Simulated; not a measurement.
# BaBr2 (Pnma): V_Ba (site 2), q = 0

Aim: the structure, spin and electronic states of V_Ba (site 2) in BaBr2 (Pnma) with charge 0. The model is a cell of 96 host atoms with 1 Ba taken out.

Calculated with an electronic-structure code; plane-wave PAW DFT, PBEsol, r2SCAN and PBE0 form with 0.26 exact exchange; relaxation and single points of a defect supercell.

Report form: the programs' logs are mostly left out.

In doubt: the hybrid run may have settled on a false gap or state (step 5), so the values of those runs are not to be relied on; a hybrid run on one k-point (step 5), which bears on gaps, levels and energies.

**1. The structure**

The cell holds 95 atoms: 31 Ba and 64 Br. Its edges and angles: a = 21.968 Å, b = 12.768 Å, c = 19.026 Å, α = 56.8°, β = 76.7°, γ = 46.5°. It derives from BaBr2 (space group Pnma). Nearest the centre at fractional (0.279, 0.560, 0.596): Br45 at 3.18 Å, Br19 at 3.20 Å, Br43 at 3.20 Å, Br41 at 3.26 Å, Br34 at 3.34 Å, Br32 at 3.36 Å, Br33 at 3.36 Å, Br14 at 3.71 Å.

Screening for the image-charge correction: ε∞ = (3.83, 3.85, 3.88), ε0 = (11.31, 10.18, 11.19), computed on the host (DFPT, PBEsol).

The cell's shortest repeat is 12.8 Å.

**2. Relaxing the atoms, PBEsol**

Each atom starts 0.03 Å or so off its site in a random direction: a symmetric start keeps its symmetry, and would miss off-centre moves and Jahn–Teller distortions. Forces are taken at the zone centre alone.

A first try with fixed occupations did not converge (100 cycles in all, 4 s). This run has a Fermi–Dirac width of 0.01 eV.

q0.relax_smeared/input.yaml reads:

```yaml
crystal:
  lattice:
    - [0.0, 4.90570147, 9.82773338]
    - [8.15060783, 0.0, 9.82773338]
    - [8.15060783, 4.90570147, 0.0]
  atoms:
    - { symbol: Ba, position: [0.442436, 0.439929, 0.807564] }
    - { symbol: Ba, position: [0.942436, 0.939929, 0.307564] }
    - { symbol: Ba, position: [0.057564, 0.060071, 0.692436] }
    - { symbol: Ba, position: [0.557564, 0.560071, 0.192436] }
    - { symbol: Ba, position: [0.060071, 0.557564, 0.189929] }
    - { symbol: Ba, position: [0.560071, 0.057564, 0.689929] }
    - { symbol: Ba, position: [0.439929, 0.942436, 0.310071] }
    - { symbol: Ba, position: [0.939929, 0.442436, 0.810071] }
    - { symbol: Br, position: [0.195649, 0.973551, 0.054351] }
    - { symbol: Br, position: [0.695649, 0.473551, 0.554351] }
    - { symbol: Br, position: [0.304351, 0.526449, 0.445649] }
    - { symbol: Br, position: [0.804351, 0.026449, 0.945649] }
    - { symbol: Br, position: [0.026449, 0.304351, 0.223551] }
    - { symbol: Br, position: [0.526449, 0.804351, 0.723551] }
    - { symbol: Br, position: [0.473551, 0.195649, 0.276449] }
    - { symbol: Br, position: [0.973551, 0.695649, 0.776449] }
    - { symbol: Br, position: [0.2316, 0.838613, 0.5184] }
    - { symbol: Br, position: [0.7316, 0.338613, 0.0184] }
    - { symbol: Br, position: [0.2684, 0.661387, 0.9816] }
    - { symbol: Br, position: [0.7684, 0.161387, 0.4816] }
    - { symbol: Br, position: [0.161387, 0.2684, 0.588613] }
    - { symbol: Br, position: [0.661387, 0.7684, 0.088613] }
    - { symbol: Br, position: [0.338613, 0.2316, 0.911387] }
    - { symbol: Br, position: [0.838613, 0.7316, 0.411387] }
  supercell: [2, 1, 2]
  defects: [{ vacancy: 27 }]
basis:
  ecutwfc: 420
  xc_grid: 2
hamiltonian:
  xc: pbesol
kpoints:
  mp_grid: { grid: [1, 1, 1] }
scf:
  occupations: { method: fermi_dirac, width: 0.01 }
  max_iter: 100
output:
  forces: true
  charged_corrections:
    epsilon: [3.83, 3.85, 3.88]
    static_epsilon: [11.31, 10.18, 11.19]
    defect_position: [0.278591, 0.559412, 0.596409]
relax:
  f_tol: 0.02
  max_steps: 60
  random_displacement: { amplitude: 0.03, seed: 6280 }
checkpoint:
  write: "../q0.relax_smeared.run"
  compress: false
  write_wavefunctions: true
  write_every: 100000
```

On the command line:

```console
> dft run input.yaml --threads 32 --pin off --max-ram 131891MiB --backend cuda --events-out ev --progress --plain --runs-dir out
```

Wall time 9 s (1 × NVIDIA GB200 with 32 threads of Arm Neoverse V2, shared host); peak memory 2.2 GiB.

Step by step:

```csv
step,energy less that of the first step (eV),largest force component (eV/Å)
1,0.0000,0.3009
2,-0.3719,0.1639
3,-0.4884,0.1011
4,-0.5216,0.0441
5,-0.5246,0.0243
6,-0.5272,0.0106
```

The atoms that moved most (Å, from the sites as typed, ahead of the random displacement, the mean shift of all atoms taken out):

```csv
atom,dx,dy,dz,length
Br32,0.225,-0.202,0.089,0.316
Br33,0.225,0.202,0.088,0.315
Ba30,-0.223,-0.001,-0.167,0.279
Br43,0.055,-0.244,0.101,0.270
Br19,0.057,0.238,0.097,0.263
Br45,-0.207,-0.001,-0.137,0.248
Br34,-0.010,0.000,-0.232,0.233
Br14,-0.122,-0.133,0.113,0.213
```

The largest force component ends at 0.0106 eV/Å, within the tolerance of 0.02 eV/Å. The energy fell by 0.53 eV, counted from the randomly displaced start.

Neighbours of the ideal centre at the end:

```csv
atom,distance (Å)
Br43,2.936
Br19,2.944
Br45,3.002
Br41,3.246
Br34,3.530
Br33,3.673
Br32,3.675
Br84,3.922
Br14,3.924
```

**3. Single point on the relaxed structure**

This run also reports how far each state near the gap is spread.

q0.semi/input.yaml reads:

```yaml
crystal:
  checkpoint: "../q0.relax_smeared.run"
  host: checkpoint
basis:
  ecutwfc: 420
  xc_grid: 2
hamiltonian:
  xc: pbesol
kpoints:
  mp_grid: { grid: [1, 1, 1] }
scf:
  occupations: { method: fermi_dirac, width: 0.01 }
  max_iter: 100
output:
  forces: true
  charged_corrections:
    epsilon: [3.83, 3.85, 3.88]
    static_epsilon: [11.31, 10.18, 11.19]
    defect_position: [0.278591, 0.559412, 0.596409]
  eigenvalues: true
  eigenstates: { localisation: true }
checkpoint:
  read: "../q0.relax_smeared.run"
  write: "../q0.semi.run"
  compress: false
  write_wavefunctions: false
  write_every: 100000
```

Wall time 2.4 s (1 × NVIDIA GB200 with 32 threads); peak memory 2.5 GiB; 17 s of CPU time.

From eigenstates.tsv, first k-point; energies on the run's zero. The participation number counts the atoms that a state is spread over, of 95; bands count from 0.

```csv
spin,band,energy (eV),occupation,participation,largest share on,share
both,374,4.170,2.00,41.2,Br33,0.05
both,375,4.175,2.00,32.4,Br34,0.07
both,376,4.211,2.00,42.2,Br45,0.08
both,377,4.257,1.95,17.8,Br45,0.13
both,378,4.280,1.58,9.5,Br34,0.23
both,379,4.305,0.47,22.0,Br41,0.13
both,380,8.376,0.00,78.6,Ba50,0.02
both,381,8.743,0.00,86.4,Ba4,0.02
both,382,8.901,0.00,62.4,Ba52,0.04
both,383,9.007,0.00,59.0,Ba54,0.05
both,384,9.053,0.00,46.5,Ba4,0.06
```

**4. Single point on the relaxed structure, r2SCAN**

r2SCAN on the same structure is run to see how far the result rests on the functional, though not on the errors that semilocal functionals share.

q0.scan/input.yaml, as its differences from q0.semi/input.yaml of step 3:

```diff
@@ -4,6 +4,6 @@
 basis:
-  ecutwfc: 420
+  ecutwfc: 500
   xc_grid: 2
 hamiltonian:
-  xc: pbesol
+  xc: r2scan
 kpoints:
@@ -20,6 +20,4 @@
   eigenvalues: true
-  eigenstates: { localisation: true }
 checkpoint:
-  read: "../q0.relax_smeared.run"
-  write: "../q0.semi.run"
+  write: "../q0.scan.run"
   compress: false
```

Run time: 3.7 s. Hardware: 1 × NVIDIA GB200 with 32 threads; peak memory 2.2 GiB; 10 s of CPU time.

Under r2SCAN at the zone centre alone the largest force component on this structure is 0.14 eV/Å, so it isn't at rest in these settings. Filled and empty levels lie 0.02 eV apart, against 0.03 eV under PBEsol at the same k-points.

**5. Levels and charges at this geometry, PBE0 form with 0.26 exact exchange**

Exact exchange opens the gap and lessens the self-interaction that spreads bound carriers; this run is a single point, since a relaxation would cost many times more. This run also reports how far each state near the gap is spread.

q0.hyb/input.yaml, as its differences from q0.scan/input.yaml of step 4:

```diff
@@ -4,6 +4,6 @@
 basis:
-  ecutwfc: 500
+  ecutwfc: 420
   xc_grid: 2
 hamiltonian:
-  xc: r2scan
+  xc: { preset: pbe0, exx: 0.26 }
 kpoints:
@@ -20,4 +20,6 @@
   eigenvalues: true
+  eigenstates: { localisation: true }
 checkpoint:
-  write: "../q0.scan.run"
+  read: "../q0.relax_smeared.run"
+  write: "../q0.hyb.run"
   compress: false
```

Run time: 97 s. Hardware: 1 × NVIDIA GB200 with 32 threads; peak memory 9.3 GiB; 6.9 min of CPU time.

Under PBE0 form with 0.26 exact exchange at the zone centre alone the largest force component on this structure is 0.21 eV/Å, so it isn't at rest in these settings.

Under PBE0 form with 0.26 exact exchange at the zone centre alone, the highest filled state is spread over 14 of 95 atoms, and the lowest empty one, 0.70 eV above it, is spread over 15 of 95 atoms.

**6. Summary of results**

```
charge                                                                                            : 0
total moment                                                                                      : none, the run has no spin polarisation
energy over the lowest state of this charge, uncorrected                                          : 0.44 eV
energy gained in the first finished relaxation of this state as set up                            : 0.53 eV, from the randomly displaced start
largest displacement from the ideal sites (PBEsol)                                                : 0.32 Å
atoms nearest to the centre (PBEsol)                                                              : Br 2.94, Br 2.94, Br 3.00, Br 3.25, Br 3.53, Br 3.67, Br 3.67 Å
states at the filling edge (PBEsol, zone centre alone)                                            : filled in part
highest filled state at the first k-point (PBE0 form with 0.26 exact exchange, zone centre alone) : spread over 14 of 95 atoms
lowest empty state at the first k-point (PBE0 form with 0.26 exact exchange, zone centre alone)   : 0.70 eV above it, spread over 15 of 95 atoms
```

At charge 0 the cell relaxes by 0.53 eV from its start (a figure that depends in part on that start) in its first finished relaxation; after the last one (PBEsol) atoms stand up to 0.32 Å from the ideal sites; at the first k-point (PBE0 form with 0.26 exact exchange, zone centre alone) the highest filled state is spread over 14 of 95 atoms and the lowest empty one lies 0.70 eV above it. Another run of this charge, with another spin or start, lies 0.44 eV lower under PBE0 form with 0.26 exact exchange at the zone centre alone, so this is not the ground state. The energy fell by 0.527 eV from the randomly displaced start; against the sites as typed, Br32 ends farthest off, by 0.32 Å, once the mean shift is taken out. Under PBEsol at the zone centre alone, some levels at the filling edge are filled in part, under a smearing of 0.01 eV. Under r2SCAN at the zone centre alone the largest force component on this structure is 0.14 eV/Å, so it isn't at rest in these settings. Fixed occupations did not converge here, and a width of 0.01 eV did. What this leaves open (PBEsol results): sampling at the zone centre alone can move energies of charged and open-shell states by tenths of an eV or more in cells of this size; PBEsol makes the gap too small and tends to spread out bound carriers; spin–orbit coupling, which can matter with heavy atoms, is left out.

[Logs are printed without paths, hosts, clocks, repeated set-up lines and the standing remarks that a program may print on its own settings, such as how far it seeks lower states.]

[Hosts, paths, dates, database ids (printed as entryN), source tags and the programs' standing remarks are cut or masked in the printed files.]

[A defect's name tells the site on which it was built; relaxed atoms can leave that site.]

[For some hosts the program warned that the k-mesh of the response run may be too coarse for force constants and the static dielectric constant; such warnings are not shown here.]
